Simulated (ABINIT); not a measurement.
# Beyond one shot: ZnSe (Stilleite)

Wanted: G0W0 and self-consistent gaps of ZnSe (Stilleite), with the cost of the cycles.

Program: ABINIT 10.8.3. Level of theory: LDA and many-body steps on it, plane waves. Results are calculated unless marked as measured.

**The experiments to reproduce.**

- Gap 2.695 ± 0.003 eV: excitonic gap from free-exciton PL, not corrected for exciton binding; photoluminescence; 300 K; bulk crystal (Bridgman-grown crystal, polished and etched) (“Alloy Disordering Effects on the Thermal Conductivity and Energy Gap Temperature Dependence of Cd1−xZnxSe Ternary Crystals Grown by the Bridgman Method”, 2023, pmc:10253836).

## Step 1: Starting point

The structure is cubic, space group F-43m (No. 216). The conventional cell has a = 5.668 Å, b = 5.668 Å, c = 5.668 Å, α = 90.00°, β = 90.00°, γ = 90.00°. Nearest to Zn lie 4 Se at 2.45 Å. Nearest to Se lie 4 Zn at 2.45 Å. Farther neighbours and most contacts between anions are not listed.

As a file:

```cif
data_structure
_symmetry_space_group_name_H-M 'P 1'
_symmetry_Int_Tables_number 1
_cell_length_a 4.0076
_cell_length_b 4.0076
_cell_length_c 4.0076
_cell_angle_alpha 60.000
_cell_angle_beta 60.000
_cell_angle_gamma 60.000
_cell_volume 45.51
loop_
_atom_site_label
_atom_site_type_symbol
_atom_site_fract_x
_atom_site_fract_y
_atom_site_fract_z
_atom_site_occupancy
Zn1 Zn 0.00000 0.00000 0.00000 1
Se2 Se 0.25000 0.25000 0.25000 1
```

The cell and positions come from the Crystallography Open Database and are kept as given unless a step says otherwise.

## Step 2: Empty states on the mesh, 4×4×4 mesh, 117 bands

This step: ABINIT 10.8.3; DFT, LDA, plane waves, norm-conserving pseudopotentials.

The sums over transitions need many empty states on a uniform mesh; this step solves for them.

run.abi reads:

```
acell 3*1.0 Angstrom
rprim 
  -0.000000000000 2.833800000000 2.833800000000
  2.833800000000 -0.000000000000 2.833800000000
  2.833800000000 2.833800000000 0.000000000000
ntypat 2
znucl 30 34
natom 2
typat 1 2
xred 
  0.000000000000 0.000000000000 0.000000000000
  0.250000000000 0.250000000000 0.250000000000
pp_dirpath "pseudos"
pseudos "Zn.upf, Se.upf"
ecut 48
ngkpt 4 4 4
nshiftk 1
shiftk 0 0 0
kptopt 1
chksymbreak 0
iscf -2
irdden 1
istwfk *1
nband 117
nbdbuf 10
tolwfr 1e-09
nstep 60
prtvol 0
indata_prefix "in"
outdata_prefix "out"
tmpdata_prefix "tmp"
```

The run is started by

```sh
$ OMP_NUM_THREADS=1 mpirun -n 4 abinit run.abi > log
```

Numbers of over 12 decimals in the logs are rounded to 6 here.

The log of the run:

```text
.Version 10.8.3 of ABINIT. v10.8.2 released Aug 2026.

 Symmetries : space group F-4 3 m (#216); Bravais cF (face-center cubic)
[... echo of the input left out ...]
== DATASET  1 ==================================================================
-   mpi_nproc: 4, omp_nthreads: 1 (-1 if OMP is not activated)

--- !DatasetInfo
iteration_state: {dtset: 1, }
dimensions: {natom: 2, nkpt: 8, mband: 117, nsppol: 1, nspinor: 1, nspden: 1, mpw: 4910, }
cutoff_energies: {ecut:  48.0, pawecutdg:  -1.0, }
[...]
2.97916    3.01597    3.06146    3.06146    3.06146    3.09732    3.09732    3.15043
   3.15043    3.15043    3.20487    3.20487    3.20487    3.23317    3.23317    3.23317
   3.23585    3.23586    3.28708    3.28708    3.28919
 prteigrs : prtvol=0 or 1, do not print more k-points.

== END DATASET(S) ==============================================================
================================================================================

 -outvars: echo values of variables after computation  --------
            nband         117
             nkpt           8
          spgroup         216
 [... the other variables as echoed above ...]

 Calculation completed.
```

Elapsed: 34 s, on 4 MPI ranks of Arm Neoverse V1, shared host; peak memory 0.36 GiB.

Numbers from this step:

| Quantity | Value |
| --- | --- |
| gap | 1.028 eV |
| k of the valence top | 0, 0, 0 |
| k of the conduction bottom | 0, 0, 0 |
| least direct gap | 1.028 eV |
| k points computed | 8 |
| lowest point of the top converged band, above the valence top | 77.5231 eV |

On this mesh the gap is 1.028 eV.

The density comes from a self-consistent run that is not shown.

## Step 3: Screening, 4×4×4 mesh, 107 bands, screening to 166 eV

The RPA dielectric matrix is built and inverted for each q.

This step: RPA screening on LDA, plane waves, norm-conserving pseudopotentials.

run.abi: that of step 2 with these lines changed.

```diff
@@ -20,10 +20,11 @@
 chksymbreak 0
-iscf -2
-irdden 1
 istwfk *1
-nband 117
-nbdbuf 10
-tolwfr 1e-09
-nstep 60
-prtvol 0
+occopt 1
+irdwfk 1
+optdriver 3
+nband 107
+ecuteps 6.1
+inclvkb 2
+awtr 1
+symchi 1
 indata_prefix "in"
```

The log of the run:

```text
.Version 10.8.3 of ABINIT. v10.8.2 released Aug 2026.

 Symmetries : space group F-4 3 m (#216); Bravais cF (face-center cubic)
[... echo of the input left out ...]
== DATASET  1 ==================================================================
-   mpi_nproc: 4, omp_nthreads: 1 (-1 if OMP is not activated)

--- !DatasetInfo
iteration_state: {dtset: 1, }
dimensions: {natom: 2, nkpt: 8, mband: 107, nsppol: 1, nspinor: 1, nspden: 1, mpw: 4910, }
cutoff_energies: {ecut:  48.0, pawecutdg:  -1.0, }
electrons: {nelect:   4.40000000E+01, charge:   0.00000000E+00, occopt:   1.00000000E+00, tsmear:   1.00000000E-02, }

 SCREENING: Calculation of the susceptibility and dielectric matrices

 Based on a program developped by R.W. Godby, V. Olevano, G. Onida, and L. Reining.
 Incorporated in ABINIT by V. Olevano, G.-M. Rignanese, and M. Torrent.
.Using double precision arithmetic ; gwpc =  8

[... cell and pseudopotentials left out ...]
--------------------------------------------------------------------------------

 ==== K-mesh for the wavefunctions ====
 Number of points in the irreducible wedge :     8
[... list of points left out ...]
 Together with 24 symmetry operations and time-reversal symmetry
 yields    64 points in the full Brillouin Zone.

 ==== Q-mesh for the screening function ====
 Number of points in the irreducible wedge :     8
[... list of points left out ...]
 Together with 24 symmetry operations and time-reversal symmetry
 yields    64 points in the full Brillouin Zone.

 setmesh: FFT mesh size selected  =    32x   32x   32
          total number of points  =        32768

 vcoul_init : cutoff-mode = AUXILIARY_FUNCTION
 q-points for optical limit:   1
     1)      0.000010    0.000020    0.000030

- screening: taking advantage of time-reversal symmetry
- Maximum band index for partially occupied states nbvw = 22
- Remaining bands to be divided among processors   nbcw = 85
- Number of bands treated by each node ~21

 Number of electrons calculated from density =   44.0000; Expected =   44.0000
 average of density, n =  0.143258
 r_s =    1.1856
 omega_plasma =   36.5103 [eV]

 calculating chi0 at frequencies [eV] :
  1    0.000000E+00    0.000000E+00
  2    0.000000E+00    3.651025E+01

--------------------------------------------------------------------------------
  q-point number  1        q = ( 0.000000, 0.000000, 0.000000) [r.l.u.]
--------------------------------------------------------------------------------
[... chi0 elements left out ...]
 For q-point:  0.000010 0.000020 0.000030
  dielectric constant =  19.5290
  dielectric constant without local fields =  20.6416

  Average fulfillment of the sum rule on Im[epsilon] for q-point    1 :     34.08  [%]
[... wings left out ...]
  q-point number  2        q = ( 0.250000, 0.000000, 0.000000) [r.l.u.]
--------------------------------------------------------------------------------
[... chi0 elements left out ...]
  Average fulfillment of the sum rule on Im[epsilon] for q-point    2 :     40.61  [%]

 [... 6 further q-points ...]
```

Run time: 65 s. Hardware: 4 MPI ranks; peak memory 1.2 GiB.

Numbers from this step:

```yaml
eps_infinity_with_local_fields_on_this_mesh_along_the_program_s_q_direction: 19.53
the_same_without_local_fields: 20.64
plasma_frequency: 36.51 eV
plane_waves_in_the_screening_matrix: 229
```

Local fields lower ε∞ by 5 %. On a Γ-centred mesh this coarse the value itself is usually too large, while a short band sum pulls it down.

## Step 4: G0W0

The self-energy is evaluated for the states that the input lists, and the levels follow from it, in one-shot runs by the linearised quasiparticle equation.

This step: G0W0 on LDA, plane waves, norm-conserving pseudopotentials.

run.abi: that of step 3 with these lines changed.

```diff
@@ -23,8 +23,19 @@
 irdwfk 1
-optdriver 3
+optdriver 4
 nband 107
+gwcalctyp 0
+ecutsigx 48
+symsigma 1
+nkptgw 3
+kptgw 
+  0.0000000000 0.0000000000 0.0000000000
+  0.5000000000 0.0000000000 0.0000000000
+  0.5000000000 0.5000000000 0.0000000000
+bdgw 
+  20 26
+  21 25
+  21 24
 ecuteps 6.1
-inclvkb 2
-awtr 1
-symchi 1
+irdscr 1
+ppmodel 1
 indata_prefix "in"
```

The log of the run:

```text
.Version 10.8.3 of ABINIT. v10.8.2 released Aug 2026.

 Symmetries : space group F-4 3 m (#216); Bravais cF (face-center cubic)
[... echo of the input left out ...]
== DATASET  1 ==================================================================
-   mpi_nproc: 4, omp_nthreads: 1 (-1 if OMP is not activated)

--- !DatasetInfo
iteration_state: {dtset: 1, }
dimensions: {natom: 2, nkpt: 8, mband: 107, nsppol: 1, nspinor: 1, nspden: 1, mpw: 4910, }
cutoff_energies: {ecut:  48.0, pawecutdg:  -1.0, }
electrons: {nelect:   4.40000000E+01, charge:   0.00000000E+00, occopt:   1.00000000E+00, tsmear:   1.00000000E-02, }

 SIGMA: Calculation of the GW corrections

 Based on a program developped by R.W. Godby, V. Olevano, G. Onida, and L. Reining.
 Incorporated in ABINIT by V. Olevano, G.-M. Rignanese, and M. Torrent.
.Using double precision arithmetic ; gwpc =  8

[... cell and pseudopotentials left out ...]
--------------------------------------------------------------------------------

 ==== K-mesh for the wavefunctions ====
 Number of points in the irreducible wedge :     8
[... list of points left out ...]
 Together with 24 symmetry operations and time-reversal symmetry
 yields    64 points in the full Brillouin Zone.

 ==== Q-mesh for screening function ====
 Number of points in the irreducible wedge :     8
[... list of points left out ...]
 Together with 24 symmetry operations and time-reversal symmetry
 yields    64 points in the full Brillouin Zone.

 vcoul_init : cutoff-mode = AUXILIARY_FUNCTION
 q-points for optical limit:   1
     1)      0.000010    0.000020    0.000030
 setmesh: FFT mesh size selected  =    48x   48x   48
          total number of points  =       110592

 Number of electrons calculated from density =   44.0000; Expected =   44.0000
 average of density, n =  0.143258
 r_s =    1.1856
 omega_plasma =   36.5103 [eV]

 === KS Band Gaps ===
  >>>> For spin  1
   Minimum direct gap =   1.0276 [eV], located at k-point      :   0.0000  0.0000  0.0000
   Fundamental gap    =   1.0276 [eV], Top of valence bands at :   0.0000  0.0000  0.0000
                                       Bottom of conduction at :   0.0000  0.0000  0.0000
 SIGMA fundamental parameters:
 PLASMON POLE MODEL  1
 number of plane-waves for SigmaX                 4909
 number of plane-waves for SigmaC and W            229
 number of plane-waves for wavefunctions          4909
 number of bands                                   107
 number of independent spin polarizations            1
 number of spinorial components                      1
 number of k-points in IBZ                           8
 number of q-points in IBZ                           8
 number of symmetry operations                      24
 number of k-points in BZ                           64
 number of q-points in BZ                           64
 number of frequencies for dSigma/dE                 9
 frequency step for dSigma/dE [eV]                0.25
 number of omega for Sigma on real axis              0
 max omega for Sigma on real axis  [eV]           0.00
 zcut for avoiding poles [eV]                     0.10

 EPSILON^-1 parameters (SCR file):
 dimension of the eps^-1 matrix on file            229
 dimension of the eps^-1 matrix used               229
 number of plane-waves for wavefunctions          4909
 number of bands                                   107
 number of q-points in IBZ                           8
 number of frequencies                               2
 number of real frequencies                          1
 number of imag frequencies                          1

 matrix elements of self-energy operator (all in [eV])

 Perturbative Calculation

--- !SelfEnergy_ee
iteration_state: {dtset: 1, }
kpoint     : [   0.000,    0.000,    0.000, ]
spin       : 1
KS_gap     :    1.028
QP_gap     :    1.989
Delta_QP_KS:    0.962
data: !SigmaeeData |
     Band     E0 <VxcDFT>   SigX SigC(E0)      Z dSigC/dE  Sig(E)    E-E0       E
       20   3.802 -17.355 -19.743   2.085   0.798  -0.254 -17.597  -0.243   3.559
       21   3.802 -17.355 -19.743   2.085   0.798  -0.254 -17.597  -0.243   3.559
       22   3.802 -17.355 -19.743   2.085   0.798  -0.254 -17.597  -0.243   3.559
       23   4.829 -13.539  -8.957  -3.699   0.814  -0.228 -12.820   0.719   5.548
       24   9.519 -11.485  -6.276  -4.369   0.811  -0.233 -10.804   0.682  10.201
       25   9.519 -11.485  -6.276  -4.369   0.811  -0.233 -10.804   0.682  10.201
[...]
--- !SelfEnergy_ee
iteration_state: {dtset: 1, }
kpoint     : [   0.500,    0.000,    0.000, ]
spin       : 1
KS_gap     :    3.225
QP_gap     :    4.236
Delta_QP_KS:    1.011
data: !SigmaeeData |
     Band     E0 <VxcDFT>   SigX SigC(E0)      Z dSigC/dE  Sig(E)    E-E0       E
[...]
--- !SelfEnergy_ee
iteration_state: {dtset: 1, }
kpoint     : [   0.500,    0.500,    0.000, ]
spin       : 1
KS_gap     :    5.014
QP_gap     :    5.825
Delta_QP_KS:    0.811
data: !SigmaeeData |
     Band     E0 <VxcDFT>   SigX SigC(E0)      Z dSigC/dE  Sig(E)    E-E0       E
[...]
22   1.602 -14.260 -17.160   2.339   0.792  -0.263 -14.704  -0.444   1.158
       23   6.616 -10.365  -6.191  -3.729   0.823  -0.216  -9.998   0.367   6.983
       24   7.127 -12.503  -7.916  -3.846   0.814  -0.228 -11.900   0.603   7.730

== END DATASET(S) ==============================================================
================================================================================

 -outvars: echo values of variables after computation  --------
           etotal      0.0000000000E+00
            nband         107
             nkpt           8
          spgroup         216
 [... the other variables as echoed above ...]

 Calculation completed.
```

It took 20 s on 4 MPI ranks; peak memory 1 GiB.

Numbers from this step:

```
G0W0 gap on the points computed              : 1.989 eV
starting gap on the mesh                     : 1.028 eV
k of the valence top                         : 0, 0, 0
k of the conduction bottom                   : 0, 0, 0
Z at the valence top                         : 0.798
Z at the conduction bottom                   : 0.814
least direct G0W0 gap on the computed points : 1.989 eV
```

The gap on the mesh goes from 1.03 eV to 1.99 eV, a correction of +0.96 eV.

## Step 5: QSGW, cycle 1

This step: QSGW on LDA, plane waves, norm-conserving pseudopotentials.

run.abi: that of step 4 with these lines changed.

```diff
@@ -25,14 +25,24 @@
 nband 107
-gwcalctyp 0
+gwcalctyp 28
 ecutsigx 48
-symsigma 1
-nkptgw 3
+symsigma 0
+nkptgw 8
 kptgw 
   0.0000000000 0.0000000000 0.0000000000
+  0.2500000000 0.0000000000 0.0000000000
   0.5000000000 0.0000000000 0.0000000000
+  0.2500000000 0.2500000000 0.0000000000
+  0.5000000000 0.2500000000 0.0000000000
+  -0.2500000000 0.2500000000 0.0000000000
   0.5000000000 0.5000000000 0.0000000000
+  -0.2500000000 0.5000000000 0.2500000000
 bdgw 
-  20 26
-  21 25
-  21 24
+  15 32
+  15 32
+  15 32
+  15 32
+  15 32
+  15 32
+  15 32
+  15 32
 ecuteps 6.1
@@ -40,2 +50,3 @@
 ppmodel 1
+rhoqpmix 0.3
 indata_prefix "in"
```

The log of the run:

```text
.Version 10.8.3 of ABINIT. v10.8.2 released Aug 2026.

 Symmetries : space group F-4 3 m (#216); Bravais cF (face-center cubic)
[... echo of the input left out ...]
== DATASET  1 ==================================================================
-   mpi_nproc: 4, omp_nthreads: 1 (-1 if OMP is not activated)

--- !DatasetInfo
iteration_state: {dtset: 1, }
dimensions: {natom: 2, nkpt: 8, mband: 107, nsppol: 1, nspinor: 1, nspden: 1, mpw: 4910, }
cutoff_energies: {ecut:  48.0, pawecutdg:  -1.0, }
electrons: {nelect:   4.40000000E+01, charge:   0.00000000E+00, occopt:   1.00000000E+00, tsmear:   1.00000000E-02, }

 SIGMA: Calculation of the GW corrections

 Based on a program developped by R.W. Godby, V. Olevano, G. Onida, and L. Reining.
 Incorporated in ABINIT by V. Olevano, G.-M. Rignanese, and M. Torrent.
.Using double precision arithmetic ; gwpc =  8

[... cell and pseudopotentials left out ...]
--------------------------------------------------------------------------------

 ==== K-mesh for the wavefunctions ====
 Number of points in the irreducible wedge :     8
[... list of points left out ...]
 Together with 24 symmetry operations and time-reversal symmetry
 yields    64 points in the full Brillouin Zone.

 ==== Q-mesh for screening function ====
 Number of points in the irreducible wedge :     8
[... list of points left out ...]
 Together with 24 symmetry operations and time-reversal symmetry
 yields    64 points in the full Brillouin Zone.

 vcoul_init : cutoff-mode = AUXILIARY_FUNCTION
 q-points for optical limit:   1
     1)      0.000010    0.000020    0.000030
 setmesh: FFT mesh size selected  =    48x   48x   48
          total number of points  =       110592

 Number of electrons calculated from density =   44.0000; Expected =   44.0000
[...]
spin       : 1
KS_gap     :    5.014
QP_gap     :    6.021
Delta_QP_KS:    1.007
data: !SigmaeeData |
     Band     E_DFT   <VxcDFT>   E(N-1)  <Hhartree>   SigX  SigC[E(N-1)]    Z     dSigC/dE  Sig[E(N)]  DeltaE  E(N)_pert E(N)_diago
[...]
--- !SelfEnergy_ee
iteration_state: {dtset: 1, }
kpoint     : [  -0.250,    0.500,    0.250, ]
spin       : 1
KS_gap     :    8.043
QP_gap     :    9.240
Delta_QP_KS:    1.198
data: !SigmaeeData |
     Band     E_DFT   <VxcDFT>   E(N-1)  <Hhartree>   SigX  SigC[E(N-1)]    Z     dSigC/dE  Sig[E(N)]  DeltaE  E(N)_pert E(N)_diago
[...]
31    21.419    -9.545    21.419    30.964    -3.157    -5.866     1.000     0.000    -9.023     0.521    21.940    21.952
       32    22.988    -9.359    22.988    32.347    -2.709    -6.182     1.000     0.000    -8.891     0.468    23.456    23.463

 New Fermi energy :        1.691396E-01 Ha ,    4.602523E+00 eV

 === QP Band Gaps ===
  >>>> For spin  1
   Minimum direct gap =   2.1920 [eV], located at k-point      :   0.0000  0.0000  0.0000
   Fundamental gap    =   2.1920 [eV], Top of valence bands at :   0.0000  0.0000  0.0000
                                       Bottom of conduction at :   0.0000  0.0000  0.0000

 writing QP data on file : out_QPS

 Convergence of QP corrections
 >>>>> For spin  1 <<<<<
.  kptgw no:  1; Maximum DeltaE = (   0.000   0.000) for band index:  5
.  kptgw no:  2; Maximum DeltaE = (   0.883  -0.000) for band index:  5
.  kptgw no:  3; Maximum DeltaE = (  -0.362  -0.000) for band index:  4
[...]
.  kptgw no:  7; Maximum DeltaE = (  -0.414  -0.000) for band index:  4
.  kptgw no:  8; Maximum DeltaE = (  -0.561  -0.000) for band index:  4

== END DATASET(S) ==============================================================
================================================================================

 -outvars: echo values of variables after computation  --------
           etotal      0.0000000000E+00
            nband         107
             nkpt           8
          spgroup         216
 [... the other variables as echoed above ...]

 Calculation completed.
```

Elapsed: 6.6 min, on 4 MPI ranks; peak memory 1.9 GiB.

Numbers from this step:

| Property | Result |
| --- | --- |
| quasiparticle gap on the mesh | 2.192 eV |
| gap of the density functional on the mesh | 1.028 eV |
| k of the valence top | 0, 0, 0 |
| k of the conduction bottom | 0, 0, 0 |
| Z at the valence top | 1 |
| Z at the conduction bottom | 1 |
| least direct quasiparticle gap on the computed points | 2.192 eV |

Against G0W0 in ABINIT (4×4×4 mesh, 107 bands, screening to 166 eV, Godby-Needs plasmon pole), the gap moves by +0.203 eV.

(Part 1 of 3 ends here.)

[Paths, hosts, dates, memory and timing lines, banners, echoed tables and standing remarks are left out of the program output.]

[Logs are printed without paths, hosts, clocks, repeated set-up lines and the standing remarks that a program may print on its own settings, such as how far it seeks lower states.]

[Runs of the session that timed out or met a known fault of the program may be left out.]

[Hosts, paths, dates, database ids (printed as entryN), source tags and the programs' standing remarks are cut or masked in the printed files.]

[G0W0 gaps are taken among the corrected bands and points alone; a level outside them can change the order at an edge.]

[Where the unnamed code stands beside ABINIT at settings called matched, ABINIT's density can come from a denser mesh and the files from another edition; pairs whose starting gaps differed by over 0.03 eV were left out, so agreement reads better than it is.]
